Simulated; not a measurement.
# C_Ca (+1) in a 54-atom cell of CaO (Fm-3m)

Wanted: the geometry of C_Ca at charge +1 in CaO (Fm-3m), and the states that it brings. We take a cell of 54 host atoms with 1 Ca taken out and 1 C put in.

Calculated with an electronic-structure code; plane-wave PAW DFT, r2SCAN; relaxation and single points of a defect supercell at fixed charge in a uniform background.

## Step 1: Set-up

The cell holds 54 atoms: 26 Ca, 27 O and 1 C. Its edges and angles: a = 10.173 Å, b = 10.173 Å, c = 10.173 Å, α = 60.0°, β = 60.0°, γ = 60.0°. It derives from CaO (space group Fm-3m). Nearest the centre at fractional (0.667, 0.667, 0.333): C51 at 0.00 Å, O28 at 2.40 Å, O44 at 2.40 Å, O32 at 2.40 Å, O34 at 2.40 Å, O46 at 2.40 Å, O50 at 2.40 Å, Ca21 at 3.39 Å. The cell carries charge +1.

Structure file:

```xyz
54
Lattice="0.0000 7.1931 7.1931 7.1931 0.0000 7.1931 7.1931 7.1931 0.0000" Properties=species:S:1:pos:R:3 pbc="T T T"
Ca    0.0000    0.0000    0.0000
O     2.3977    2.3977    2.3977
Ca    2.3977    2.3977    0.0000
O     4.7954    4.7954    2.3977
Ca    4.7954    4.7954    0.0000
O     7.1931    7.1931    2.3977
Ca    2.3977    0.0000    2.3977
O     4.7954    2.3977    4.7954
Ca    4.7954    2.3977    2.3977
O     7.1931    4.7954    4.7954
Ca    7.1931    4.7954    2.3977
O     9.5908    7.1931    4.7954
Ca    4.7954    0.0000    4.7954
O     7.1931    2.3977    7.1931
Ca    7.1931    2.3977    4.7954
O     9.5908    4.7954    7.1931
Ca    9.5908    4.7954    4.7954
O    11.9885    7.1931    7.1931
Ca    0.0000    2.3977    2.3977
O     2.3977    4.7954    4.7954
Ca    2.3977    4.7954    2.3977
O     4.7954    7.1931    4.7954
Ca    4.7954    7.1931    2.3977
O     7.1931    9.5908    4.7954
Ca    2.3977    2.3977    4.7954
O     4.7954    4.7954    7.1931
Ca    4.7954    4.7954    4.7954
O     7.1931    7.1931    7.1931
Ca    7.1931    7.1931    4.7954
O     9.5908    9.5908    7.1931
Ca    4.7954    2.3977    7.1931
O     7.1931    4.7954    9.5908
Ca    7.1931    4.7954    7.1931
O     9.5908    7.1931    9.5908
Ca    9.5908    7.1931    7.1931
O    11.9885    9.5908    9.5908
Ca    0.0000    4.7954    4.7954
O     2.3977    7.1931    7.1931
Ca    2.3977    7.1931    4.7954
O     4.7954    9.5908    7.1931
Ca    4.7954    9.5908    4.7954
O     7.1931   11.9885    7.1931
Ca    2.3977    4.7954    7.1931
O     4.7954    7.1931    9.5908
Ca    4.7954    7.1931    7.1931
O     7.1931    9.5908    9.5908
Ca    7.1931    9.5908    7.1931
O     9.5908   11.9885    9.5908
Ca    4.7954    4.7954    9.5908
O     7.1931    7.1931   11.9885
C     7.1931    7.1931    9.5908
O     9.5908    9.5908   11.9885
Ca    9.5908    9.5908    9.5908
O    11.9885   11.9885   11.9885
```

Screening for the image-charge correction: ε∞ = 3.85, ε0 = 16.67, computed on the host (DFPT, PBEsol, on the r2SCAN cell), and a cell off the functional's own equilibrium shifts the ionic part.

The cell's shortest repeat is 10.2 Å.

The run is spin-polarised, with the moment locked to 1 μB.

## Step 2: Geometry, r2SCAN

Random displacements of about 0.05 Å break the site symmetry at the start, so that the relaxation can reach a distorted minimum if there is one. Forces are taken at one point at (¼, ¼, ¼). The cell holds 1 electron fewer than the neutral one, with a uniform background that keeps it neutral on the whole. The electron count is odd, so at least one spin is unpaired; this run locks the moment at 1 μB.

The input, qp1_M1.relax/input.yaml:

```yaml
crystal:
  lattice:
    - [0.0, 2.39769239, 2.39769239]
    - [2.39769239, 0.0, 2.39769239]
    - [2.39769239, 2.39769239, 0.0]
  atoms:
    - { symbol: Ca, position: [0.0, 0.0, 0.0] }
    - { symbol: O, position: [0.5, 0.5, 0.5] }
  supercell: [3, 3, 3]
  defects: [{ substitution: { at: 50, symbol: C } }]
total_charge: 1
basis:
  ecutwfc: 500
  xc_grid: 2
hamiltonian:
  xc: r2scan
  pseudopotentials: { kind: paw, paw: { folder: soft_1 } }
kpoints:
  mp_grid: { grid: [1, 1, 1], shift: [0.25, 0.25, 0.25] }
magnetization:
  spin_polarized: true
  initial_magnetization: 1
  spin_locking: { lock_magnetization: hard }
scf:
  occupations: { method: fixed }
  max_iter: 80
output:
  forces: true
  charged_corrections: { epsilon: 3.85, static_epsilon: 16.67 }
relax:
  f_tol: 0.02
  max_steps: 80
  random_displacement: { amplitude: 0.05, seed: 5728 }
checkpoint:
  write: "../qp1_M1.relax.run"
  compress: false
  write_wavefunctions: true
  write_every: 100000
```

Run with:

```sh
dft run input.yaml --threads 4 --pin off --max-ram 15073MiB --backend cpu --events-out ev --progress --plain --runs-dir out
```

Numbers of over 12 decimals in the logs are rounded to 6 here.

Output:

```text
[... repeated set-up lines and file paths are left out, and long positions are rounded to six places ...]
Warning: This run holds its total moment fixed (magnetization.spin_locking.lock_magnetization: hard) and mixes its density by anderson or broyden (scf.mixing.algorithm, typed or taken by auto). [...]
Engine: dft, aarch64-unknown-linux-gnu
Pseudopotentials: kind: paw
Pseudopotential: Ca, paw, valence charge 10, recommended cutoff 500 eV (meta_gga), soft_1/Ca.paw
Pseudopotential: O, paw, valence charge 6, recommended cutoff 500 eV (meta_gga), soft_1/O.paw
Pseudopotential: C, paw, valence charge 4, recommended cutoff 500 eV (meta_gga), soft_1/C.paw
Functional definition: r2SCAN
  parameter k0 = 0.174
  parameter k1 = 0.065
  parameter a1 = 4.9479
  exchange = r2scan_x(k0 = k0, k1 = k1, a1 = a1)
  correlation = r2scan_c
Crystal: 54 atoms, lattice volume = 744.345 Å³
Basis set: ecut = 500 eV, 18883 PW (Γ), exchange–correlation on 150×150×150 points (8 copies of the dense FFT grid, shifted against one another)
Bands: 267, of which v1, the nominal top of the filled ones, is band 213 counted from 1 (212 counted from 0)
Symmetry: 1 space group operations
k-points: 1
Non-local potential: Ca, projectors of the file, l = 0: 3, l = 1: 2, l = 2: 2
Non-local potential: O, projectors of the file, l = 0: 2, l = 1: 2, l = 2: 1
Non-local potential: C, projectors of the file, l = 0: 2, l = 1: 2, l = 2: 1
PAW form: soft (Blöchl's): semilocal exchange-correlation on the pseudo side does not see the compensation charge
PAW frozen core: Ca, regenerated for the run's functional (the file was generated under x = pbe(κ = 0.804, μ = 0.219515), c = pbe(β = 0.066725))
PAW frozen core: O, regenerated for the run's functional (the file was generated under x = pbe(κ = 0.804, μ = 0.219515), c = pbe(β = 0.066725))
PAW frozen core: C, regenerated for the run's functional (the file was generated under x = pbe(κ = 0.804, μ = 0.219515), c = pbe(β = 0.066725))
PAW one-centre angular grid: Ca, 302 points (default); XC on 160 Gauss nodes
PAW one-centre angular grid: O, 302 points (default); XC on 160 Gauss nodes
PAW one-centre angular grid: C, 302 points (default); XC on 219 of its mesh's 2255 points in the sphere
Initial density: superposition of atomic densities (chi_scale 0.1, normalization cell, long waves kept (reshape's long-wave potential 0.28 eV rms))
Starting moments: Σ|m| = 1 μB on 54 of 54 sites
Initial wavefunctions: pseudopotential atomic-orbital guess
Functional: x = r2scan, c = r2scan; τ floored in thin density (d = 2e-4 eV/Å³)
SCF iter   1: F=—  HF=-63078.918265 eV  |F-HF|=—  |Δ(HF+E_count)|=         —  Δρ=4.78e-2 (↑4.44e-2 ↓4.78e-2)  dr2=9.07e1  dr2_τ=4.69e-1  dr2_m=8.78e-2  M=1.000 μB ∫|m|=1.060 μB  β_m=1.20  ethr=3.10e-3  ⟨swp⟩=5.0  Hψ=1640  notcnv=0  defer=108
preconditioner: auto → Resta (q_TF=auto, 2.485 Å⁻¹)  ε∞=3.1  [insulator: Δε(μ)=0.616 eV  Ē_g=18.181 eV  n_scr=180 (ndim 8)  ℏωp=26.3 eV  f_vac=0.000  ε∞_Penn≈3.1]
spin=Collinear: Resta preconditioning applied to the charge; magnetization (m = ρ↑ − ρ↓) channel mixes plain (no charge-response kernel on spin).
SCF iter   2: F=—  HF=-63065.762466 eV  |F-HF|=—  |Δ(HF+E_count)|=    1.32e1  Δρ=2.13e-2 (↑2.13e-2 ↓2.11e-2)  dr2=2.20e1  dr2_τ=2.16e-1  dr2_m=8.48e-3  M=1.000 μB ∫|m|=1.107 μB  β_m=1.20  ethr=3.10e-3  ⟨swp⟩=4.0  Hψ=861  notcnv=0  defer=108  κ⁻¹=1.0e0(r=1)
SCF iter   3: F=—  HF=-63062.945230 eV  |F-HF|=—  |Δ(HF+E_count)|=    2.82e0  Δρ=1.23e-2 (↑1.22e-2 ↓1.23e-2)  dr2=4.70e0  dr2_τ=8.10e-2  dr2_m=1.37e-2  M=1.000 μB ∫|m|=1.134 μB  β_m=1.20  ethr=3.10e-3  ⟨swp⟩=4.0  Hψ=765  notcnv=0  defer=101  κ⁻¹=1.3e-1(r=2)
SCF iter   4: F=—  HF=-63063.638251 eV  |F-HF|=—  |Δ(HF+E_count)|=   6.93e-1  Δρ=1.12e-2 (↑8.16e-3 ↓1.12e-2)  dr2=2.48e0  dr2_τ=3.93e-2  dr2_m=1.19e-1  M=1.000 μB ∫|m|=1.347 μB  β_m=1.20  ethr=1.11e-3  ⟨swp⟩=2.0  Hψ=662  notcnv=0  defer=100  κ⁻¹=4.3e-2(r=3)
SCF iter   5: F=—  HF=-63063.838921 eV  |F-HF|=—  |Δ(HF+E_count)|=   2.01e-1  Δρ=6.08e-3 (↑6.08e-3 ↓6.04e-3)  dr2=1.09e0  dr2_τ=1.38e-2  dr2_m=3.19e-3  M=1.000 μB ∫|m|=1.367 μB  β_m=1.20  ethr=5.83e-4  ⟨swp⟩=2.0  Hψ=661  notcnv=0  defer=102  κ⁻¹=1.2e-2(r=4)
SCF iter   6: F=—  HF=-63064.072982 eV  |F-HF|=—  |Δ(HF+E_count)|=   2.34e-1  Δρ=4.13e-3 (↑2.99e-3 ↓4.13e-3)  dr2=2.58e-1  dr2_τ=6.23e-3  dr2_m=1.88e-2  M=1.000 μB ∫|m|=1.400 μB  β_m=1.20  ethr=2.56e-4  ⟨swp⟩=3.5  Hψ=870  notcnv=0  defer=104  κ⁻¹=1.8e-3(r=5)
SCF iter   7: F=—  HF=-63064.109755 eV  |F-HF|=—  |Δ(HF+E_count)|=   3.68e-2  Δρ=1.81e-3 (↑1.81e-3 ↓1.74e-3)  dr2=4.88e-2  dr2_τ=1.26e-3  dr2_m=2.76e-3  M=1.000 μB ∫|m|=1.372 μB  β_m=1.20  ethr=6.08e-5  ⟨swp⟩=2.5  Hψ=629  notcnv=0  defer=105  κ⁻¹=8.5e-4(r=6)
SCF iter   8: F=—  HF=-63064.124405 eV  |F-HF|=—  |Δ(HF+E_count)|=   1.46e-2  Δρ=1.19e-3 (↑9.58e-4 ↓1.19e-3)  dr2=2.00e-2  dr2_τ=4.64e-4  dr2_m=7.68e-4  M=1.000 μB ∫|m|=1.344 μB  β_m=1.20  ethr=1.15e-5  ⟨swp⟩=2.5  Hψ=656  notcnv=0  defer=105  κ⁻¹=3.0e-4(r=7)
SCF iter   9: F=—  HF=-63064.129016 eV  |F-HF|=—  |Δ(HF+E_count)|=   4.61e-3  Δρ=6.62e-4 (↑4.47e-4 ↓6.62e-4)  dr2=4.61e-3  dr2_τ=9.19e-5  dr2_m=5.63e-4  M=1.000 μB ∫|m|=1.323 μB  β_m=1.20  ethr=4.71e-6  ⟨swp⟩=2.0  Hψ=667  notcnv=0  defer=105  κ⁻¹=3.7e-5(r=8)
SCF iter  10: F=—  HF=-63064.131977 eV  |F-HF|=—  |Δ(HF+E_count)|=   2.96e-3  Δρ=3.97e-4 (↑2.94e-4 ↓3.97e-4)  dr2=1.34e-3  dr2_τ=2.15e-5  dr2_m=5.16e-5  M=1.000 μB ∫|m|=1.320 μB  β_m=1.20  ethr=1.09e-6  ⟨swp⟩=2.0  Hψ=654  notcnv=0  defer=105  κ⁻¹=3.2e-5(r=8)
SCF iter  11: F=—  HF=-63064.132526 eV  |F-HF|=—  |Δ(HF+E_count)|=   5.49e-4  Δρ=3.14e-4 (↑2.15e-4 ↓3.14e-4)  dr2=7.38e-4  dr2_τ=8.82e-6  dr2_m=2.74e-5  M=1.000 μB ∫|m|=1.317 μB  β_m=1.20  ethr=3.14e-7  ⟨swp⟩=2.0  Hψ=698  notcnv=0  defer=105  κ⁻¹=4.3e-5(r=8)
SCF iter  12: F=—  HF=-63064.132908 eV  |F-HF|=—  |Δ(HF+E_count)|=   3.82e-4  Δρ=2.10e-4 (↑1.13e-4 ↓2.10e-4)  dr2=2.97e-4  dr2_τ=2.19e-6  dr2_m=2.03e-5  M=1.000 μB ∫|m|=1.313 μB  β_m=1.20  ethr=1.74e-7  ⟨swp⟩=2.0  Hψ=629  notcnv=0  defer=105  κ⁻¹=3.5e-5(r=8)
SCF iter  13: F=—  HF=-63064.133071 eV  |F-HF|=—  |Δ(HF+E_count)|=   1.63e-4  Δρ=1.39e-4 (↑6.44e-5 ↓1.39e-4)  dr2=1.25e-4  dr2_τ=1.21e-6  dr2_m=1.19e-5  M=1.000 μB ∫|m|=1.309 μB  β_m=1.20  ethr=6.98e-8  ⟨swp⟩=2.0  Hψ=706  notcnv=0  defer=105  κ⁻¹=2.6e-5(r=8)
SCF iter  14: F=—  HF=-63064.133125 eV  |F-HF|=—  |Δ(HF+E_count)|=   5.35e-5  Δρ=1.18e-4 (↑6.49e-5 ↓1.18e-4)  dr2=9.65e-5  dr2_τ=1.44e-6  dr2_m=7.06e-6  M=1.000 μB ∫|m|=1.308 μB  β_m=1.20  ethr=2.94e-8  ⟨swp⟩=2.0  Hψ=705  notcnv=0  defer=105  κ⁻¹=1.7e-5(r=8)
[...]
SCF iter   2: F=—  HF=-63070.560642 eV  |F-HF|=—  |Δ(HF+E_count)|=   2.13e-3  Δρ=1.63e-4 (↑1.63e-4 ↓1.40e-4)  dr2=3.47e-4  dr2_τ=7.66e-6  dr2_m=8.91e-6  M=1.000 μB ∫|m|=1.107 μB  β_m=1.20  ethr=2.23e-7  ⟨swp⟩=3.0  Hψ=1081  notcnv=0  defer=105  κ⁻¹=1.0e0(r=1)
SCF iter   3: F=—  HF=-63070.560640 eV  |F-HF|=—  |Δ(HF+E_count)|=   2.50e-6  Δρ=1.03e-4 (↑1.03e-4 ↓9.70e-5)  dr2=1.44e-4  dr2_τ=2.64e-6  dr2_m=3.57e-7  M=1.000 μB ∫|m|=1.107 μB  β_m=1.20  ethr=8.17e-8  ⟨swp⟩=2.0  Hψ=814  notcnv=0  defer=95  κ⁻¹=2.5e-2(r=2)
SCF iter   4: F=—  HF=-63070.560649 eV  |F-HF|=—  |Δ(HF+E_count)|=   8.89e-6  Δρ=4.00e-5 (↑2.91e-5 ↓4.00e-5)  dr2=1.41e-5  dr2_τ=3.68e-7  dr2_m=1.28e-6  M=1.000 μB ∫|m|=1.107 μB  β_m=1.20  ethr=3.40e-8  ⟨swp⟩=2.5  Hψ=812  notcnv=0  defer=95  κ⁻¹=3.4e-3(r=3)
SCF iter   5: F=—  HF=-63070.562120 eV  |F-HF|=—  |Δ(HF+E_count)|=   1.47e-3  Δρ=1.53e-5 (↑1.37e-5 ↓1.53e-5)  dr2=3.33e-6  dr2_τ=7.31e-8  dr2_m=2.64e-7  M=1.000 μB ∫|m|=1.107 μB  β_m=1.20  ethr=3.31e-9  ⟨swp⟩=3.0  Hψ=816  notcnv=0  defer=95  κ⁻¹=8.3e-4(r=4)
SCF iter   6: F=—  HF=-63070.562122 eV  |F-HF|=—  |Δ(HF+E_count)|=   2.16e-6  Δρ=6.73e-6 (↑6.73e-6 ↓6.62e-6)  dr2=9.82e-7  dr2_τ=1.77e-8  dr2_m=7.35e-9  M=1.000 μB ∫|m|=1.107 μB  β_m=1.20  ethr=7.83e-10  ⟨swp⟩=3.0  Hψ=818  notcnv=0  defer=95  κ⁻¹=2.0e-4(r=5)
SCF iter   7: F=—  HF=-63070.562123 eV  |F-HF|=—  |Δ(HF+E_count)|=   2.44e-7  Δρ=3.91e-6 (↑3.39e-6 ↓3.91e-6)  dr2=2.73e-7  dr2_τ=5.01e-9  dr2_m=4.43e-9  M=1.000 μB ∫|m|=1.107 μB  β_m=1.20  ethr=2.31e-10  ⟨swp⟩=2.0  Hψ=811  notcnv=0  defer=95  κ⁻¹=4.9e-5(r=6)
SCF iter   8: F=-63070.562123 eV  HF=-63070.562123 eV  |F-HF|=1.30e-8  |Δ(HF+E_count)|=   1.73e-7  Δρ=1.24e-6 (↑1.18e-6 ↓1.24e-6)  dr2=1.91e-8  dr2_τ=5.69e-10  dr2_m=3.04e-10  M=1.000 μB ∫|m|=1.107 μB  ethr=2.35e-11  ⟨swp⟩=4.0  Hψ=1480  notcnv=0
SCF 14 converged in 8 iterations: F = -63070.562123 eV  dr2 = 1.91e-8
relax step  14: F+E_penalty+E_count = -63070.56212277 eV  Δ(F+E_penalty+E_count) = -6.230e-4 eV  max|allowed force component| = 5.732e-3 eV/Å  Δτ_max = 0.0083 Å  (8 SCF iters, accepted)
NSCF: frozen V_eff on 1 k-points
the band table was solved once a step of the walk had ended and its energy, with any forces and stress, was formed, with the checks that follow a solve (2445 applications of the Hamiltonian). They found nothing against the state; [...]
iter 1 solved again at ethr=4.50e-12 eV; its pass at ethr=3.10e-3 eV (dr2=1.91e-8 eV) is discarded
SCF iter   1: F=—  HF=-63070.562123 eV  |F-HF|=—  |Δ(HF+E_count)|=         —  Δρ=1.24e-6 (↑1.18e-6 ↓1.24e-6)  dr2=1.91e-8  dr2_τ=5.68e-10  dr2_m=3.04e-10  M=1.000 μB ∫|m|=1.107 μB  β_m=1.20  ethr=4.50e-12  ⟨swp⟩=1.0  Hψ=1490  notcnv=0
SCF iter   2: F=-63070.562123 eV  HF=-63070.562123 eV  |F-HF|=7.84e-9  |Δ(HF+E_count)|=   7.44e-9  Δρ=8.69e-7 (↑8.58e-7 ↓8.69e-7)  dr2=1.06e-8  dr2_τ=2.82e-10  dr2_m=3.48e-11  M=1.000 μB ∫|m|=1.107 μB  ethr=4.49e-12  ⟨swp⟩=3.0  Hψ=1000  notcnv=0
SCF 15 converged in 2 iterations: F = -63070.562123 eV  dr2 = 1.06e-8
NSCF: frozen V_eff on 1 k-points
the band table was solved once a step of the walk had ended and its energy, with any forces and stress, was formed, with the checks that follow a solve (1748 applications of the Hamiltonian). They found nothing against the state; [...]
SCF converged after 2 iterations
Stability not checked: this state was not tested for a lower state beside it, because the mixer in use, unlike msr1, does not test its closes by its own steps (another_mixer; see scf.mixing.algorithm and scf.lower_state_search)
Magnetization: 1.0000 μB (213.0000 up, 212.0000 down)
Absolute magnetization: 1.1084 μB (∫|ρ↑−ρ↓|, with the PAW one-centre terms)
Spin contamination: 0.0054 ħ² per cell (⟨S²⟩ above its minimum at these occupations)
Per-site moments (μB) at R_I (Å): [(0.00122764, 0.930774), (0.000204093, 0.955261), (9.036763993425182e-6, 0.985235), [... 51 left out ...]
Free energy (F): -63070.562123 eV
Harris-Foulkes:  -63070.562123 eV  (|F-HF|=7.84e-9)
Internal energy: -63070.562123 eV  (E = F + TS)
E sigma→0 (E₀):  -63070.562123 eV
Fermi energy:    7.605210 (↑ 7.605210, ↓ 7.232139) eV
--- Per-component energies (eV) ---
  E_band       = -3057.350441
  E_kinetic    = 11339.949772
  E_local      = -24236.073319  (includes V_loc(G=0)·N_el)
  E_nonlocal   = 3748.713916
  E_hartree    = 8108.359468
  E_xc         = -5310.661201
  E_vxc        = -7562.562209  (∫ρ·V_xc dr)
  E_paw        = -27196.456595  (= ΣΔE_a)
  E_vpaw       = -3029.844758  (= ΣTr[D̂ρ^β])
  E_aug_tail   = 0.007231  (compensation charges beyond the density's cutoff)
  E_vtau       = 465.740205  (kinetic-family band-sum trace: ∫τ·v_τ [+ j·A + Jᵃ·Aᵃ] dr)
  E_ewald      = -29517.776907
  E_core_change = -6.624488  (= ΣΔE_core)
  E_smearing   = -0.000000  (= −TS)
  E_closure    = -0.000000  (closes the sum)
  E_deformation_potential = 18.900712  (in the stress; not in F)
  Σ components = -63070.562123   (vs F -63070.562123, Δ=0.00e0)
--- Forces (eV/Å), atoms counted from 1 ---
  atom   1  Ca     0.00188878     0.00136944     0.00046198
  atom   2  O      0.00622795     0.00552551     0.00199236
  [... 25 atoms left out ...]
  atom  28  O      0.00201859     0.00243783     0.00236797
  [... 3 atoms left out ...]
  atom  32  O      0.00049858     0.00150594     0.00025964
  atom  33  Ca     0.00075536    -0.00308490    -0.00336865
  atom  34  O      0.00171779     0.00124903    -0.00262131
  atom  35  Ca    -0.00059321    -0.00071904    -0.00571694
  [... 8 atoms left out ...]
  atom  44  O      0.00338156     0.00009584    -0.00070367
  atom  45  Ca    -0.00344402    -0.00021199    -0.00166599
  atom  46  O      0.00326584    -0.00134267    -0.00349460
  [... 3 atoms left out ...]
  atom  50  O     -0.00042584    -0.00161246    -0.00392860
  atom  51  C     -0.00434769    -0.00325515     0.00057227
  [... 3 atoms left out ...]
  max |Σ_I F_I| component: 3.11e-2 eV/Å
--- Charged-cell corrections in eV (Makov–Payne, q = +1.000 e, ε = 16.670) ---
  F (periodic)     = -63070.562123  (uncorrected; the corrections below are reported, never added to it)
  E_corr1          = +0.137647  (monopole, q²α_M/2εL)
  F Makov-Payne    = -63070.424475  (F + E_corr1; no measured alignment; for a localised charge, not one spread in a band: unchecked)
  no potential alignment in this run, which stands beside a crystal: run the host's input off dft write-host-input, and read the two finished runs by dft place-levels (neither reads a slab, a wire or a sheet, whose cell leaves a vacuum)
--- Band table (eV) ---
  k-point 0 ↑: bands = ["-32.0560", "-32.0248", "-31.9994", "-31.9239", [... 259 left out ...] "15.5595", "15.5870", "15.6662", "15.6913"]
  k-point 0 ↓: bands = ["-32.0515", "-32.0233", "-31.9985", "-31.9237", [... 259 left out ...] "15.5730", "15.5894", "15.6863", "15.6953"]
--- Relaxed structure (14 steps of the walk, 13 accepted, 0 SCFs on fresh bases) ---
  F+E_penalty+E_count = -63070.56212277 eV   max|allowed force component| = 5.732e-3 eV/Å
  atoms:
    - { symbol: Ca, position: [0.000806, 0.001755, -0.003353] }
    - { symbol: O, position: [0.166378, 0.167322, 0.167108] }
    [... 25 atoms left out ...]
    - { symbol: O, position: [0.488755, 0.489702, 0.513490] }
    [... 3 atoms left out ...]
    - { symbol: O, position: [0.485389, 0.848164, 0.154541] }
    - { symbol: Ca, position: [0.341842, 0.668167, 0.332567] }
    - { symbol: O, position: [0.555015, 0.778126, 0.469945] }
    - { symbol: Ca, position: [0.327241, 0.656000, 0.673305] }
    [... 8 atoms left out ...]
    - { symbol: O, position: [0.847221, 0.486343, 0.154504] }
    - { symbol: Ca, position: [0.667187, 0.342813, 0.332538] }
    - { symbol: O, position: [0.777297, 0.555865, 0.469936] }
    [... 3 atoms left out ...]
    - { symbol: O, position: [0.844002, 0.844939, 0.158261] }
    - { symbol: C, position: [0.665950, 0.666797, 0.412599] }
    [... 3 atoms left out ...]
```

The job ended after 10 min (4 threads of Arm Neoverse V1, shared host; peak memory 3.2 GiB; 40 min of CPU time).

The steps of the relaxation:

```csv
step,energy less that of the first step (eV),largest force component (eV/Å)
1,0.0000,0.9964
2,0.1643,0.9902
3,-0.6484,0.5899
4,-0.8559,0.9308
5,-1.2118,1.5845
6,-2.2085,3.3448
7,-4.0267,3.8507
8,-5.1465,2.6789
9,-6.0575,1.6416
10,-6.2667,0.7900
11,-6.3385,1.2956
12,-6.4026,0.4229
13,-6.4282,0.0278
14,-6.4289,0.0057
```

Relaxation step 2 was tried and not accepted.

The atoms that moved most (Å, from the sites as typed, ahead of the random displacement, the mean shift of all atoms taken out):

```csv
atom,dx,dy,dz,length
C51,0.566,0.567,-0.006,0.801
O34,-0.618,0.181,-0.004,0.644
O46,0.181,-0.618,-0.003,0.643
Ca53,0.164,0.164,0.001,0.232
O44,-0.191,0.014,-0.001,0.191
O32,0.014,-0.191,-0.001,0.191
O50,0.018,0.018,0.158,0.160
O28,0.018,0.018,-0.157,0.159
```

The largest force component ends at 0.0057 eV/Å, within the tolerance of 0.02 eV/Å. The energy fell by 6.43 eV, counted from the randomly displaced start.

Neighbours of C51 at the end:

```csv
atom,distance (Å)
O34,1.273
O46,1.273
O28,2.664
O50,2.677
Ca53,2.821
Ca47,3.140
Ca35,3.141
Ca15,3.150
Ca39,3.151
O44,3.203
O32,3.203
```

Among the atoms that came to bonding distance: O34–C51 1.27 Å (from 2.40); O46–C51 1.27 Å (from 2.40).

[end of part 1 of 2]

[Logs are printed without paths, hosts, clocks, repeated set-up lines and the standing remarks that a program may print on its own settings, such as how far it seeks lower states.]

[Hosts, paths, dates, database ids (printed as entryN), source tags and the programs' standing remarks are cut or masked in the printed files.]

[A defect's name tells the site on which it was built; relaxed atoms can leave that site.]

[For some hosts the program warned that the k-mesh of the response run may be too coarse for force constants and the static dielectric constant; such warnings are not shown here.]
